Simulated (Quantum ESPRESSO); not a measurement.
```xyz
2
Lattice="0.000 2.956 2.956 2.956 0.000 2.956 2.956 2.956 0.000" Properties=species:S:1:pos:R:3 pbc="T T T" subject="Optical response of CaSe" method="DFT, PBE, plane waves with norm-conserving potentials (PseudoDojo), scalar-relativistic, independent-particle optical response without local fields and without the non-local commutator (and 2 further levels or steps)" program="Quantum ESPRESSO 7.5" settings_of_one_run="response mesh 10×10×10, line width 0.2 eV, cutoff 70 Ry" cost="4 runs, 7.5 min in all on 4 MPI ranks of Arm Neoverse V2, shared host (the runs of this entry)" notes="The database entry behind the starting cell differs from later determinations by our own check (0.1 to 0.3 % short, probably kX units). Excitons and phonon-assisted transitions are missing, and so are local fields; PBE gaps are as a rule too small, which pulls the onset down and ε∞ up. epsilon.x leaves out the commutator of the non-local potential, so its intensities are off, as a rule too high." electronic_dielectric_constant_eps_infinity_mean_over_x_y_and_z_by_symmetry_where_fewer_were_run_independent_particles="6.02" main_peak_of_im_epsilon_first_axis="6.27 eV" centre_of_weight_of_the_strongest_loss_peak_in_the_window_first_axis="14.2 eV"
Se    2.956    2.956    2.956
Ca    0.000    0.000    0.000
```

[Machine, clock, banner and «Message from routine» lines are left out of the logs.]

[Logs are printed without paths, hosts, clocks, repeated set-up lines and the standing remarks that a program may print on its own settings, such as how far it seeks lower states.]

[Hosts, paths, dates, database ids (printed as entryN), source tags and the programs' standing remarks are cut or masked in the printed files.]
